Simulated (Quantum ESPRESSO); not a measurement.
# Carriers in BAs, part 2 of 4

Aim: where do the bands of BAs have their extrema, how heavy are electrons and holes, and what Seebeck coefficient follows?

Quantum ESPRESSO 7.5; DFT LDA, scalar-relativistic, plane waves, PseudoDojo norm-conserving pseudopotentials.

So far, gap on the ground-state mesh (eV): step 2 (a first look on a coarse mesh) 1.24.

## 3. Ground state

The self-consistent density of the unstrained cell, on which its band runs build.

File scf.in:

```
 &control
    calculation='scf',
    prefix='x',
    outdir='./tmp',
    pseudo_dir='./pseudo',
    tprnfor=.true.,
    tstress=.true.,
 /
 &system
    ibrav=0,
    nat=2,
    ntyp=2,
    ecutwfc=80.0,
    occupations='fixed',
    nbnd=11,
 /
 &electrons
    conv_thr=1.0d-12,
    mixing_beta=0.7,
    electron_maxstep=100,
 /
ATOMIC_SPECIES
 B      10.8100  B.upf
 As     74.9216  As.upf
CELL_PARAMETERS angstrom
     0.000000000    2.388500000    2.388500000
     2.388500000    0.000000000    2.388500000
     2.388500000    2.388500000    0.000000000
ATOMIC_POSITIONS crystal
 B      0.000000000   0.000000000   0.000000000
 As     0.750000000   0.750000000   0.750000000
K_POINTS automatic
 10 10 10 0 0 0
```

Command:

```
> OMP_NUM_THREADS=1 mpirun -n 8 pw.x -nk 8 -in scf.in > scf.out
```

The program printed:

```text
[banner, memory and clock lines left out]
Program PWSCF v.7.5

     Message from routine setup:
     using ibrav=0 with symmetry is DISCOURAGED, use correct ibrav instead

     G-vector sticks info

     bravais-lattice index     =            0
     lattice parameter (alat)  =       6.3832  a.u.
     unit-cell volume          =     183.9087 (a.u.)^3
     number of atoms/cell      =            2
     number of atomic types    =            2
     number of electrons       =        18.00
     number of Kohn-Sham states=           11
     kinetic-energy cutoff     =      80.0000  Ry
     charge density cutoff     =     320.0000  Ry
     scf convergence threshold =      1.0E-12
     mixing beta               =       0.7000
     number of iterations used =            8  plain     mixing
     Exchange-correlation= SLA  PW   NOGX NOGC
                           (   1   4   0   0   0   0   0)

     celldm(1)=   6.383210  celldm(2)=   0.000000  celldm(3)=   0.000000
     celldm(4)=   0.000000  celldm(5)=   0.000000  celldm(6)=   0.000000

     crystal axes: (cart. coord. in units of alat)
               a(1) = (   0.000000   0.707107   0.707107 )
               a(2) = (   0.707107   0.000000   0.707107 )
               a(3) = (   0.707107   0.707107   0.000000 )

     reciprocal axes: (cart. coord. in units 2 pi/alat)
               b(1) = ( -0.707107  0.707107  0.707107 )
               b(2) = (  0.707107 -0.707107  0.707107 )
               b(3) = (  0.707107  0.707107 -0.707107 )

     PseudoPot. # 1 for B  read from file:
     ./pseudo/B.upf
     Pseudo is Norm-conserving + core correction, Zval =  3.0
     Using radial grid of 1498 points,  4 beta functions with:
                l(1) =   0
                l(2) =   0
                l(3) =   1
                l(4) =   1

     PseudoPot. # 2 for As read from file:
     ./pseudo/As.upf
     Pseudo is Norm-conserving + core correction, Zval = 15.0
     Using radial grid of 1326 points,  6 beta functions with:
                l(1) =   0
                l(2) =   0
                l(3) =   1
                l(4) =   1
                l(5) =   2
                l(6) =   2

     atomic species   valence    mass     pseudopotential
     B                 3.00    10.81000     B ( 1.00)
     As               15.00    74.92160     As( 1.00)

     24 Sym. Ops. (no inversion) found

   Cartesian axes

     site n.     atom                  positions (alat units)
         1        B      tau(   1) = (   0.0000000   0.0000000   0.0000000  )
         2        As     tau(   2) = (   1.0606602   1.0606602   1.0606602  )

     number of k points=    47
                       cart. coord. in units 2pi/alat
        k(    1) = (   0.0000000   0.0000000   0.0000000), wk =   0.0020000
        k(    2) = (   0.0707107   0.0707107  -0.0707107), wk =   0.0160000
        k(    3) = (   0.1414214   0.1414214  -0.1414214), wk =   0.0160000
        k(    4) = (   0.2121320   0.2121320  -0.2121320), wk =   0.0160000
        k(    5) = (   0.2828427   0.2828427  -0.2828427), wk =   0.0160000
        k(    6) = (  -0.3535534  -0.3535534   0.3535534), wk =   0.0080000
        k(    7) = (   0.1414214  -0.0000000   0.0000000), wk =   0.0120000
        k(    8) = (   0.2121320   0.0707107  -0.0707107), wk =   0.0480000
        k(    9) = (   0.2828427   0.1414214  -0.1414214), wk =   0.0480000
        k(   10) = (   0.3535534   0.2121320  -0.2121320), wk =   0.0480000
        k(   11) = (  -0.2828427  -0.4242641   0.4242641), wk =   0.0480000
        k(   12) = (  -0.2121320  -0.3535534   0.3535534), wk =   0.0480000
        k(   13) = (  -0.1414214  -0.2828427   0.2828427), wk =   0.0480000
        k(   14) = (  -0.0707107  -0.2121320   0.2121320), wk =   0.0480000
        k(   15) = (   0.0000000  -0.1414214   0.1414214), wk =   0.0240000
        k(   16) = (   0.2828427  -0.0000000   0.0000000), wk =   0.0120000
[...]
k(   40) = (   0.0000000  -0.2828427   0.4242641), wk =   0.0480000
        k(   41) = (  -0.1414214  -0.5656854   0.7071068), wk =   0.0480000
        k(   42) = (  -0.0707107  -0.4949747   0.6363961), wk =   0.0960000
        k(   43) = (   0.0000000  -0.4242641   0.5656854), wk =   0.0480000
        k(   44) = (  -0.7071068   0.1414214   0.0000000), wk =   0.0240000
        k(   45) = (  -0.1414214  -0.4242641   0.7071068), wk =   0.0480000
        k(   46) = (  -0.0707107  -0.3535534   0.6363961), wk =   0.0480000
        k(   47) = (  -0.7071068   0.2828427   0.0000000), wk =   0.0240000

     Dense  grid:    17933 G-vectors     FFT dimensions: (  40,  40,  40)

     Initial potential from superposition of free atoms

     starting charge      17.9996, renormalised to      18.0000
     Starting wfcs are   13 randomized atomic wfcs

     per-process dynamical memory:    16.6 Mb

     Self-consistent Calculation

     iteration #  1     ecut=    80.00 Ry     beta= 0.70
     Davidson diagonalization with overlap
     ethr =  1.00E-02,  avg # of iterations =  3.2

     Threshold (ethr) on eigenvalues was too large:
     Diagonalizing with lowered threshold

     Davidson diagonalization with overlap
     ethr =  7.95E-04,  avg # of iterations =  1.4

     total energy              =    -217.82638935 Ry
     estimated scf accuracy    <       0.15050254 Ry

     iteration #  2     ecut=    80.00 Ry     beta= 0.70
     Davidson diagonalization with overlap
     ethr =  8.36E-04,  avg # of iterations =  3.0

     total energy              =    -217.86308899 Ry
     estimated scf accuracy    <       0.03932709 Ry

     iteration #  3     ecut=    80.00 Ry     beta= 0.70
     Davidson diagonalization with overlap
     ethr =  2.18E-04,  avg # of iterations =  2.6

     total energy              =    -217.86991901 Ry
     estimated scf accuracy    <       0.00039387 Ry

     iteration #  4     ecut=    80.00 Ry     beta= 0.70
     Davidson diagonalization with overlap
     ethr =  2.19E-06,  avg # of iterations =  6.3

     total energy              =    -217.87009322 Ry
     estimated scf accuracy    <       0.00016178 Ry

     iteration #  5     ecut=    80.00 Ry     beta= 0.70
     Davidson diagonalization with overlap
     ethr =  8.99E-07,  avg # of iterations =  2.4

     total energy              =    -217.87013192 Ry
     estimated scf accuracy    <       0.00000221 Ry

     iteration #  6     ecut=    80.00 Ry     beta= 0.70
     Davidson diagonalization with overlap
     ethr =  1.23E-08,  avg # of iterations =  2.8

     total energy              =    -217.87013249 Ry
     estimated scf accuracy    <       0.00000015 Ry

     iteration #  7     ecut=    80.00 Ry     beta= 0.70
[...]
estimated scf accuracy    <          2.4E-09 Ry

     iteration #  9     ecut=    80.00 Ry     beta= 0.70
     Davidson diagonalization with overlap
     ethr =  1.33E-11,  avg # of iterations =  2.2

     total energy              =    -217.87013251 Ry
     estimated scf accuracy    <          1.7E-11 Ry

     iteration # 10     ecut=    80.00 Ry     beta= 0.70
     Davidson diagonalization with overlap
     ethr =  1.00E-13,  avg # of iterations =  5.1

     total energy              =    -217.87013251 Ry
     estimated scf accuracy    <          5.3E-11 Ry

     iteration # 11     ecut=    80.00 Ry     beta= 0.70
     Davidson diagonalization with overlap
     ethr =  1.00E-13,  avg # of iterations =  3.2

     End of self-consistent calculation

          k = 0.0000 0.0000 0.0000 (  2229 PWs)   bands (ev):

   -24.8992 -24.8992 -24.8992 -24.8774 -24.8774  -4.3321  11.0599  11.0599
    11.0599  14.3245  14.3245

          k = 0.0707 0.0707-0.0707 (  2193 PWs)   bands (ev):

   -24.8988 -24.8984 -24.8984 -24.8773 -24.8773  -4.1687   9.6714  10.7596
    10.7596  14.4526  14.7201

          k = 0.1414 0.1414-0.1414 (  2214 PWs)   bands (ev):

   -24.8980 -24.8966 -24.8966 -24.8770 -24.8770  -3.6869   7.3143  10.1873
    10.1873  14.2394  15.4352

          k = 0.2121 0.2121-0.2121 (  2214 PWs)   bands (ev):

   -24.8970 -24.8948 -24.8948 -24.8763 -24.8763  -2.9237   5.0316   9.6813
     9.6813  13.9760  15.8413

          k = 0.2828 0.2828-0.2828 (  2214 PWs)   bands (ev):

   -24.8962 -24.8937 -24.8937 -24.8752 -24.8752  -2.0141   3.1677   9.3567
     9.3567  13.7998  15.8733

          k =-0.3536-0.3536 0.3536 (  2252 PWs)   bands (ev):

   -24.8959 -24.8934 -24.8934 -24.8748 -24.8748  -1.4871   2.3170   9.2462
     9.2462  13.7398  15.8370

          k = 0.1414-0.0000 0.0000 (  2201 PWs)   bands (ev):

   -24.8996 -24.8976 -24.8976 -24.8779 -24.8768  -4.1140  10.0725  10.2298
    10.2298  13.8041  15.3886

          k = 0.2121 0.0707-0.0707 (  2214 PWs)   bands (ev):

   -24.8995 -24.8959 -24.8958 -24.8782 -24.8762  -3.7375   8.0762   9.6025
     9.9549  13.9283  15.6040

          k = 0.2828 0.1414-0.1414 (  2217 PWs)   bands (ev):

   -24.8984 -24.8942 -24.8939 -24.8780 -24.8754  -3.0638   5.8122   9.1297
     9.3718  14.2789  15.6415

          k = 0.3536 0.2121-0.2121 (  2216 PWs)   bands (ev):

   -24.8970 -24.8933 -24.8926 -24.8769 -24.8746  -2.1799   3.8130   8.8071
     8.8966  14.2899  15.7242

          k =-0.2828-0.4243 0.4243 (  2225 PWs)   bands (ev):

   -24.8959 -24.8931 -24.8923 -24.8757 -24.8746  -1.4308   2.5418   8.4045
     8.9223  14.2719  15.7620

          k =-0.2121-0.3536 0.3536 (  2225 PWs)   bands (ev):

   -24.8957 -24.8933 -24.8926 -24.8755 -24.8751  -1.6206   2.8391   8.2246
     9.1936  14.3531  15.9310

          k =-0.1414-0.2828 0.2828 (  2209 PWs)   bands (ev):

   -24.8965 -24.8937 -24.8937 -24.8769 -24.8753  -2.4885   4.4358   8.3014
     9.6697  14.5243  15.9354

          k =-0.0707-0.2121 0.2121 (  2213 PWs)   bands (ev):

   -24.8977 -24.8956 -24.8948 -24.8777 -24.8760  -3.3198   6.5484   8.6600
    10.2633  14.7284  15.4196

          k = 0.0000-0.1414 0.1414 (  2207 PWs)   bands (ev):

   -24.8986 -24.8975 -24.8967 -24.8777 -24.8767  -3.8987   8.6217   9.4444
    10.7602  14.7286  14.7924

          k = 0.2828-0.0000 0.0000 (  2217 PWs)   bands (ev):

   -24.9009 -24.8938 -24.8938 -24.8793 -24.8753  -3.4683   8.0870   8.9354
     8.9354  13.0185  16.3493

          k = 0.3536 0.0707-0.0707 (  2221 PWs)   bands (ev):

[...]
k = 0.4243 0.1414-0.1414 (  2211 PWs)   bands (ev):

[...]
k =-0.2121-0.4950 0.4950 (  2228 PWs)   bands (ev):

[...]
k =-0.1414-0.4243 0.4243 (  2223 PWs)   bands (ev):

[...]
k =-0.0707-0.3536 0.3536 (  2226 PWs)   bands (ev):

[...]
k = 0.0000-0.2828 0.2828 (  2219 PWs)   bands (ev):

[...]
k = 0.4243 0.0000-0.0000 (  2213 PWs)   bands (ev):

[...]
k = 0.4950 0.0707-0.0707 (  2223 PWs)   bands (ev):

[...]
k =-0.1414-0.5657 0.5657 (  2222 PWs)   bands (ev):

[...]
k =-0.0707-0.4950 0.4950 (  2230 PWs)   bands (ev):

[...]
k =-0.0000-0.4243 0.4243 (  2229 PWs)   bands (ev):

[...]
k = 0.5657-0.0000 0.0000 (  2217 PWs)   bands (ev):

[...]
k =-0.0707-0.6364 0.6364 (  2221 PWs)   bands (ev):

[...]
k = 0.0000-0.5657 0.5657 (  2227 PWs)   bands (ev):

[...]
k =-0.7071 0.0000 0.0000 (  2232 PWs)   bands (ev):

[...]
k = 0.2828 0.1414 0.0000 (  2208 PWs)   bands (ev):

[...]
k = 0.3536 0.2121-0.0707 (  2213 PWs)   bands (ev):

[...]
k =-0.2828-0.4243 0.5657 (  2222 PWs)   bands (ev):

[...]
k =-0.2121-0.3536 0.4950 (  2224 PWs)   bands (ev):

[...]
k = 0.4243 0.1414-0.0000 (  2219 PWs)   bands (ev):

[...]
k =-0.2121-0.4950 0.6364 (  2228 PWs)   bands (ev):

[...]
k =-0.1414-0.4243 0.5657 (  2235 PWs)   bands (ev):

[...]
k =-0.0707-0.3536 0.4950 (  2227 PWs)   bands (ev):

[...]
k = 0.0000-0.2828 0.4243 (  2223 PWs)   bands (ev):

   -24.8966 -24.8927 -24.8892 -24.8783 -24.8748  -1.7319   4.4400   6.0600
     8.5237  15.1656  16.2762

          k =-0.1414-0.5657 0.7071 (  2220 PWs)   bands (ev):

   -24.9018 -24.8869 -24.8850 -24.8816 -24.8726  -0.9882   3.7548   6.5979
     6.9917  13.2718  14.1887

          k =-0.0707-0.4950 0.6364 (  2222 PWs)   bands (ev):

   -24.8998 -24.8880 -24.8844 -24.8809 -24.8733  -0.3501   3.1377   5.6472
     6.8848  13.7923  15.5565

          k = 0.0000-0.4243 0.5657 (  2230 PWs)   bands (ev):

   -24.8971 -24.8903 -24.8852 -24.8795 -24.8745  -0.3393   3.1954   5.0599
     7.2585  14.1966  17.6178

          k =-0.7071 0.1414 0.0000 (  2234 PWs)   bands (ev):

   -24.9023 -24.8854 -24.8837 -24.8823 -24.8722  -0.1671   2.7856   6.4681
     6.5392  13.4640  13.4761

          k =-0.1414-0.4243 0.7071 (  2232 PWs)   bands (ev):

   -24.8972 -24.8912 -24.8852 -24.8797 -24.8741  -0.6657   3.5222   5.5957
     6.9009  15.4412  16.3095

          k =-0.0707-0.3536 0.6364 (  2226 PWs)   bands (ev):

   -24.8956 -24.8923 -24.8845 -24.8796 -24.8745  -0.2727   3.1849   5.3604
     6.5600  15.7477  16.7424

          k =-0.7071 0.2828 0.0000 (  2218 PWs)   bands (ev):

   -24.8974 -24.8902 -24.8837 -24.8804 -24.8739  -0.0772   3.0735   5.6992
     5.9504  15.5693  15.8461

     highest occupied, lowest unoccupied level (ev):    11.0599   12.2002

!    total energy              =    -217.87013251 Ry
     estimated scf accuracy    <          7.3E-14 Ry

     The total energy is the sum of the following terms:
     one-electron contribution =    -102.81223912 Ry
     hartree contribution      =      61.02984245 Ry
     xc contribution           =     -49.24561309 Ry
     ewald contribution        =    -126.84212275 Ry

     convergence has been achieved in  11 iterations

     Forces acting on atoms (cartesian axes, Ry/au):

     atom    1 type  1   force =     0.00000000    0.00000000    0.00000000
     atom    2 type  2   force =     0.00000000    0.00000000   -0.00000000

     Total force =     0.000000     Total SCF correction =     0.000000

     Computing stress (Cartesian axis) and pressure

          total   stress  (Ry/bohr**3)                   (kbar)     P=      -41.77
  -0.00028392   0.00000000   0.00000000          -41.77        0.00        0.00
   0.00000000  -0.00028392   0.00000000            0.00      -41.77        0.00
   0.00000000   0.00000000  -0.00028392            0.00        0.00      -41.77

     XML data file, charge density, pseudopotentials, collected wavefunctions
```

It took 4.4 s on 8 MPI ranks of Arm Neoverse V1, shared host; peak memory 0.08 GiB.

This step gave:

- free energy: -2964.2742 eV
- energy per atom: -1482.1371 eV
- pressure: -4.177 GPa
- gap on the ground-state mesh: 1.140 eV

At this level the gap is 1.14 eV on the k-mesh of the self-consistent run, which can miss the band edges.

(Continued in part 3 of 4.)

[Launcher and loader lines and one remark on files are left out of these logs.]

[Logs are printed without paths, hosts, clocks, repeated set-up lines and the standing remarks that a program may print on its own settings, such as how far it seeks lower states.]

[Hosts, paths, dates, database ids (printed as entryN), source tags and the programs' standing remarks are cut or masked in the printed files.]
